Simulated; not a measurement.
# Preparing VInO4 (Cmcm) as a host crystal, part 2 of 3

Aim: the runs on the perfect crystal VInO4 (Cmcm) that a defect calculation needs first.

Plane-wave PAW DFT, PBEsol; single point of the host's primitive cell on a dense mesh (the session's first sound run).

So far: The starting structure; Primitive cell on a dense mesh; Self-consistent run.

### Step 4. Defect free supercell relaxed from its symmetric sites

This cell, the one that will hold the defects, is built from the relaxed host. Its coarser k-points can move the atoms a little, so it is relaxed from the symmetric sites, as the reference for the test of stability.

This step: plane-wave PAW DFT, PBEsol; relaxation of the defect-free supercell from its symmetric sites.

pristine.symmetric/input.yaml

```yaml
crystal:
  lattice:
    - [0.0, 8.547272806, 6.6422474963]
    - [5.7362480544, 0.0, 6.6422474963]
    - [5.7362480544, 8.547272806, 0.0]
  atoms:
    - { symbol: V, position: [0.3045627883, 0.9454372117, 0.0545627883] }
    - { symbol: V, position: [0.3045627883, 0.9454372117, 0.5545627883] }
    - { symbol: V, position: [0.8045627883, 0.4454372117, 0.0545627883] }
    - { symbol: V, position: [0.8045627883, 0.4454372117, 0.5545627883] }
    - { symbol: V, position: [0.1954372117, 0.5545627883, 0.4454372117] }
    - { symbol: V, position: [0.1954372117, 0.5545627883, 0.9454372117] }
    - { symbol: V, position: [0.6954372117, 0.0545627883, 0.4454372117] }
    - { symbol: V, position: [0.6954372117, 0.0545627883, 0.9454372117] }
    - { symbol: In, position: [0.25, 0.25, 0.25] }
    - { symbol: In, position: [0.25, 0.25, 0.75] }
    - { symbol: In, position: [0.75, 0.75, 0.25] }
    - { symbol: In, position: [0.75, 0.75, 0.75] }
    - { symbol: In, position: [0.0, 0.0, 0.0] }
    - { symbol: In, position: [0.0, 0.0, 0.5] }
    - { symbol: In, position: [0.5, 0.5, 0.0] }
    - { symbol: In, position: [0.5, 0.5, 0.5] }
    - { symbol: O, position: [0.1492690431, 0.3965455254, 0.1034544746] }
    - { symbol: O, position: [0.1492690431, 0.3965455254, 0.6034544746] }
    - { symbol: O, position: [0.6492690431, 0.8965455254, 0.1034544746] }
    - { symbol: O, position: [0.6492690431, 0.8965455254, 0.6034544746] }
    - { symbol: O, position: [0.1465455254, 0.8992690431, 0.1007309569] }
    - { symbol: O, position: [0.1465455254, 0.8992690431, 0.6007309569] }
    - { symbol: O, position: [0.6465455254, 0.3992690431, 0.1007309569] }
    - { symbol: O, position: [0.6465455254, 0.3992690431, 0.6007309569] }
    - { symbol: O, position: [0.3507309569, 0.1034544746, 0.3965455254] }
    - { symbol: O, position: [0.3507309569, 0.1034544746, 0.8965455254] }
    - { symbol: O, position: [0.8507309569, 0.6034544746, 0.3965455254] }
    - { symbol: O, position: [0.8507309569, 0.6034544746, 0.8965455254] }
    - { symbol: O, position: [0.3534544746, 0.6007309569, 0.3992690431] }
    - { symbol: O, position: [0.3534544746, 0.6007309569, 0.8992690431] }
    - { symbol: O, position: [0.8534544746, 0.1007309569, 0.3992690431] }
    - { symbol: O, position: [0.8534544746, 0.1007309569, 0.8992690431] }
    - { symbol: O, position: [0.0092167554, 0.7407832446, 0.0161199692] }
    - { symbol: O, position: [0.0092167554, 0.7407832446, 0.5161199692] }
    - { symbol: O, position: [0.5092167554, 0.2407832446, 0.0161199692] }
    - { symbol: O, position: [0.5092167554, 0.2407832446, 0.5161199692] }
    - { symbol: O, position: [0.4907832446, 0.7592167554, 0.4838800308] }
    - { symbol: O, position: [0.4907832446, 0.7592167554, 0.9838800308] }
    - { symbol: O, position: [0.9907832446, 0.2592167554, 0.4838800308] }
    - { symbol: O, position: [0.9907832446, 0.2592167554, 0.9838800308] }
    - { symbol: O, position: [0.2338800308, 0.0161199692, 0.2407832446] }
    - { symbol: O, position: [0.2338800308, 0.0161199692, 0.7407832446] }
    - { symbol: O, position: [0.7338800308, 0.5161199692, 0.2407832446] }
    - { symbol: O, position: [0.7338800308, 0.5161199692, 0.7407832446] }
    - { symbol: O, position: [0.2661199692, 0.4838800308, 0.2592167554] }
    - { symbol: O, position: [0.2661199692, 0.4838800308, 0.7592167554] }
    - { symbol: O, position: [0.7661199692, 0.9838800308, 0.2592167554] }
    - { symbol: O, position: [0.7661199692, 0.9838800308, 0.7592167554] }
basis:
  ecutwfc: 420
  xc_grid: 2
hamiltonian:
  xc: pbesol
kpoints:
  mp_grid: { grid: [1, 1, 1] }
scf:
  occupations: { method: fermi_dirac, width: 0.01 }
  max_iter: 80
output:
  forces: true
relax:
  f_tol: 0.01
  max_steps: 60
  escape_saddle: false
checkpoint:
  write: "../pristine.symmetric.run"
  compress: false
  write_wavefunctions: false
  write_every: 100000
```

Started as:

```
$ dft run input.yaml --threads 4 --pin off --max-ram 7536MiB --backend cpu --events-out ev --progress --plain --runs-dir out
```

Numbers of over 12 decimals in the logs are rounded to 6 here.

The log of the run:

```text
[... repeated set-up lines and file paths are left out, and long positions are rounded to six places ...]
[...]
Crystal: 48 atoms, lattice volume = 651.329 Å³
Basis set: ecut = 420 eV, 12709 PW (Γ), exchange–correlation on 150×120×144 points (8 copies of the dense FFT grid, shifted against one another)
Bands: 248, of which v1, the nominal top of the filled ones, is band 200 counted from 1 (199 counted from 0)
Symmetry: 32 space group operations
[...]
k-points: 1
[...]
SCF iter   1: F=—  HF=-85251.491964 eV  |F-HF|=—  |Δ(HF+E_count)|=         —  Δρ=1.56e-2  dr2=1.33e0  ethr=1.77e-3  ⟨swp⟩=6.0  Hψ=890  notcnv=0  defer=31
[...]
SCF iter   8: F=-85251.200302 eV  HF=-85251.200302 eV  |F-HF|=5.52e-7  |Δ(HF+E_count)|=   1.55e-5  Δρ=1.57e-5  dr2=2.11e-6  ethr=6.25e-10  ⟨swp⟩=4.0  Hψ=748  notcnv=0
SCF 1 converged in 8 iterations: F = -85251.200302 eV  dr2 = 2.11e-6
[...]
relax step   1: F+E_penalty+E_count = -85251.20030191 eV  Δ(F+E_penalty+E_count) = +0.000e0 eV  max|allowed force component| = 5.138e-2 eV/Å  Δτ_max = 0.0000 Å  (8 SCF iters, dr2 threshold 2.50e-6 eV, accepted)
[... the SCF cycles and remarks between the steps are left out from here to the last step ...]
relax step   2: F+E_penalty+E_count = -85251.20115155 eV  Δ(F+E_penalty+E_count) = -8.496e-4 eV  max|allowed force component| = 2.026e-2 eV/Å  Δτ_max = 0.0015 Å  (6 SCF iters, dr2 threshold 1.65e-7 eV, accepted)
SCF iter   1: F=—  HF=-85251.200728 eV  |F-HF|=—  |Δ(HF+E_count)|=         —  Δρ=1.32e-4  dr2=5.73e-5  ethr=2.72e-7  ⟨swp⟩=2.0  Hψ=470  notcnv=0  defer=40
[...]
SCF iter   6: F=-85251.201398 eV  HF=-85251.201398 eV  |F-HF|=1.00e-8  |Δ(HF+E_count)|=   2.01e-9  Δρ=2.44e-6  dr2=5.38e-8  ethr=2.50e-11  ⟨swp⟩=4.0  Hψ=661  notcnv=0
SCF 3 converged in 6 iterations: F = -85251.201398 eV  dr2 = 5.38e-8
relax step   3: F+E_penalty+E_count = -85251.20139831 eV  Δ(F+E_penalty+E_count) = -2.468e-4 eV  max|allowed force component| = 2.736e-3 eV/Å  Δτ_max = 0.0017 Å  (6 SCF iters, accepted)
SCF converged after 6 iterations
Free energy (F): -85251.201398 eV
[...]
Internal energy: -85251.201398 eV  (E = F + TS)
E sigma→0 (E₀):  -85251.201398 eV
Fermi energy:    6.800470 eV
[...]
--- Forces (eV/Å), atoms counted from 1 ---
  atom   1  V      0.00000000     0.00252710    -0.00000000
  atom   2  V      0.00000000     0.00252710     0.00000000
  atom   3  V      0.00000000     0.00252710     0.00000000
  atom   4  V      0.00000000     0.00252710     0.00000000
  atom   5  V      0.00000000    -0.00252710     0.00000000
  atom   6  V      0.00000000    -0.00252710     0.00000000
  atom   7  V      0.00000000    -0.00252710     0.00000000
  atom   8  V      0.00000000    -0.00252710     0.00000000
  atom   9  In    -0.00000000     0.00000000    -0.00000000
  atom  10  In    -0.00000000     0.00000000     0.00000000
  atom  11  In    -0.00000000    -0.00000000    -0.00000000
  atom  12  In    -0.00000000    -0.00000000    -0.00000000
  atom  13  In    -0.00000000     0.00000000     0.00000000
  atom  14  In    -0.00000000    -0.00000000     0.00000000
  atom  15  In    -0.00000000     0.00000000     0.00000000
  atom  16  In    -0.00000000    -0.00000000     0.00000000
  atom  17  O     -0.00000000     0.00223574    -0.00273636
  atom  18  O     -0.00000000     0.00223574    -0.00273636
  atom  19  O     -0.00000000     0.00223574    -0.00273636
  atom  20  O     -0.00000000     0.00223574    -0.00273636
  atom  21  O      0.00000000    -0.00223574    -0.00273636
  atom  22  O      0.00000000    -0.00223574    -0.00273636
  atom  23  O     -0.00000000    -0.00223574    -0.00273636
  atom  24  O      0.00000000    -0.00223574    -0.00273636
  atom  25  O     -0.00000000    -0.00223574     0.00273636
  atom  26  O     -0.00000000    -0.00223574     0.00273636
  atom  27  O     -0.00000000    -0.00223574     0.00273636
  atom  28  O     -0.00000000    -0.00223574     0.00273636
  atom  29  O      0.00000000     0.00223574     0.00273636
  atom  30  O      0.00000000     0.00223574     0.00273636
  atom  31  O      0.00000000     0.00223574     0.00273636
  atom  32  O      0.00000000     0.00223574     0.00273636
  atom  33  O      0.00104723    -0.00020982    -0.00000000
  atom  34  O      0.00104723    -0.00020982    -0.00000000
  atom  35  O      0.00104723    -0.00020982    -0.00000000
  atom  36  O      0.00104723    -0.00020982    -0.00000000
  atom  37  O     -0.00104723     0.00020982    -0.00000000
  atom  38  O     -0.00104723     0.00020982     0.00000000
  atom  39  O     -0.00104723     0.00020982    -0.00000000
  atom  40  O     -0.00104723     0.00020982     0.00000000
  atom  41  O      0.00104723     0.00020982     0.00000000
  atom  42  O      0.00104723     0.00020982     0.00000000
  atom  43  O      0.00104723     0.00020982    -0.00000000
  atom  44  O      0.00104723     0.00020982    -0.00000000
  atom  45  O     -0.00104723    -0.00020982    -0.00000000
  atom  46  O     -0.00104723    -0.00020982    -0.00000000
  atom  47  O     -0.00104723    -0.00020982    -0.00000000
  atom  48  O     -0.00104723    -0.00020982    -0.00000000
  max |Σ_I F_I| component: 3.47e-18 eV/Å
--- Relaxed structure (3 steps of the walk, 3 accepted, 0 SCFs on fresh bases) ---
  F+E_penalty+E_count = -85251.20139831 eV   max|allowed force component| = 2.736e-3 eV/Å
  atoms:
    - { symbol: V, position: [0.304670, 0.945330, 0.054670] }
    - { symbol: V, position: [0.304670, 0.945330, 0.554670] }
    - { symbol: V, position: [0.804670, 0.445330, 0.054670] }
    - { symbol: V, position: [0.804670, 0.445330, 0.554670] }
    - { symbol: V, position: [0.195330, 0.554670, 0.445330] }
    - { symbol: V, position: [0.195330, 0.554670, 0.945330] }
    - { symbol: V, position: [0.695330, 0.054670, 0.445330] }
    - { symbol: V, position: [0.695330, 0.054670, 0.945330] }
    - { symbol: In, position: [0.250000, 0.250000, 0.250000] }
    - { symbol: In, position: [0.250000, 0.250000, 0.75] }
    - { symbol: In, position: [0.75, 0.75, 0.25] }
    - { symbol: In, position: [0.750000, 0.750000, 0.75] }
    - { symbol: In, position: [0, 0, 0] }
    - { symbol: In, position: [0, 0, 0.5] }
    - { symbol: In, position: [0.500000, 0.500000, -1.1102230246251565e-16] }
    - { symbol: In, position: [0.500000, 0.500000, 0.500000] }
    - { symbol: O, position: [0.149573, 0.396661, 0.103339] }
    - { symbol: O, position: [0.149573, 0.396661, 0.603339] }
    - { symbol: O, position: [0.649573, 0.896661, 0.103339] }
    - { symbol: O, position: [0.649573, 0.896661, 0.603339] }
    - { symbol: O, position: [0.146661, 0.899573, 0.100427] }
    - { symbol: O, position: [0.146661, 0.899573, 0.600427] }
    - { symbol: O, position: [0.646661, 0.399573, 0.100427] }
    - { symbol: O, position: [0.646661, 0.399573, 0.600427] }
    - { symbol: O, position: [0.350427, 0.103339, 0.396661] }
    - { symbol: O, position: [0.350427, 0.103339, 0.896661] }
    - { symbol: O, position: [0.850427, 0.603339, 0.396661] }
    - { symbol: O, position: [0.850427, 0.603339, 0.896661] }
    - { symbol: O, position: [0.353339, 0.600427, 0.399573] }
    - { symbol: O, position: [0.353339, 0.600427, 0.899573] }
    - { symbol: O, position: [0.853339, 0.100427, 0.399573] }
    - { symbol: O, position: [0.853339, 0.100427, 0.899573] }
    - { symbol: O, position: [0.009177, 0.740823, 0.016211] }
    - { symbol: O, position: [0.009177, 0.740823, 0.516211] }
    - { symbol: O, position: [0.509177, 0.240823, 0.016211] }
    - { symbol: O, position: [0.509177, 0.240823, 0.516211] }
    - { symbol: O, position: [0.490823, 0.759177, 0.483789] }
    - { symbol: O, position: [0.490823, 0.759177, 0.983789] }
    - { symbol: O, position: [0.990823, 0.259177, 0.483789] }
    - { symbol: O, position: [0.990823, 0.259177, 0.983789] }
    - { symbol: O, position: [0.233789, 0.016211, 0.240823] }
    - { symbol: O, position: [0.233789, 0.016211, 0.740823] }
    - { symbol: O, position: [0.733789, 0.516211, 0.240823] }
    - { symbol: O, position: [0.733789, 0.516211, 0.740823] }
    - { symbol: O, position: [0.266211, 0.483789, 0.259177] }
    - { symbol: O, position: [0.266211, 0.483789, 0.759177] }
    - { symbol: O, position: [0.766211, 0.983789, 0.259177] }
    - { symbol: O, position: [0.766211, 0.983789, 0.759177] }
```

The job ended after 7.1 s (4 threads of Intel Xeon Platinum 8488C (Sapphire Rapids), shared host; peak memory 0.97 GiB; 24 s of CPU time).

Hardly anything moved in the relaxation; the energy changed by under 0.2 meV an atom.

(Continued in part 3 of 3.)

[Logs are printed without paths, hosts, clocks, repeated set-up lines and the standing remarks that a program may print on its own settings, such as how far it seeks lower states.]

[Hosts, paths, dates, database ids (printed as entryN), source tags and the programs' standing remarks are cut or masked in the printed files.]

[Runs of the host that timed out are not shown.]

[For some hosts the program warned that the k-mesh of the response run may be too coarse for force constants and the static dielectric constant; such warnings are not always shown.]
